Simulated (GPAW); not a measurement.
Entries from a set of simulations; values are calculated unless marked as measured.

```
! title: How MoS2 absorbs and reflects light
! method: DFT, PBE, plane-wave PAW (GPAW data sets), scalar-relativistic, RPA, optical limit (and 2 further levels or steps)
! program: GPAW 26.7.0
! settings of one run: response mesh 11×11×11, line width 0.12 eV, local field cutoff 50 eV, cutoff 550 eV, RPA kernel
! cost: 3 runs, 14 min in all on 1 thread of Arm Neoverse V2, shared host (the runs of this entry)
! notes: The atoms keep their fractional positions in the strained cell; they aren’t relaxed. In this version of GPAW the matrix elements of the optical limit are incomplete, which can lower ε − 1 by up to a tenth where first-row anions or d states rule, and shift it by more in d metals. Excitons and phonon-assisted transitions are missing; PBE gaps are as a rule too small, which pulls the onset down and ε∞ up. Distinct maxima of Im ε, read by a parabola through the highest points, lie at 2.12 eV (8.3), 3.11 eV (23), 4.88 eV (14) and 6.26 eV (8.0) for E ∥ x.
! electronic dielectric constant ε∞, mean over x, y and z (by symmetry where fewer were run) (RPA): 11.0
! main peak of Im epsilon, first axis: 3.11 eV
CELL_PARAMETERS angstrom
1.53669 0.88721 5.98142
-1.53669 0.88721 5.98142
0.00000 -1.77442 5.98142
ATOMIC_POSITIONS crystal
Mo 0.00000 0.00000 0.00000
S 0.41700 0.41700 0.41700
S 0.25000 0.25000 0.25000
```

[Machine, clock and banner lines and Python warnings are left out of the logs.]

[Logs are printed without paths, hosts, clocks, repeated set-up lines and the standing remarks that a program may print on its own settings, such as how far it seeks lower states.]

[Hosts, paths, dates, database ids (printed as entryN), source tags and the programs' standing remarks are cut or masked in the printed files.]
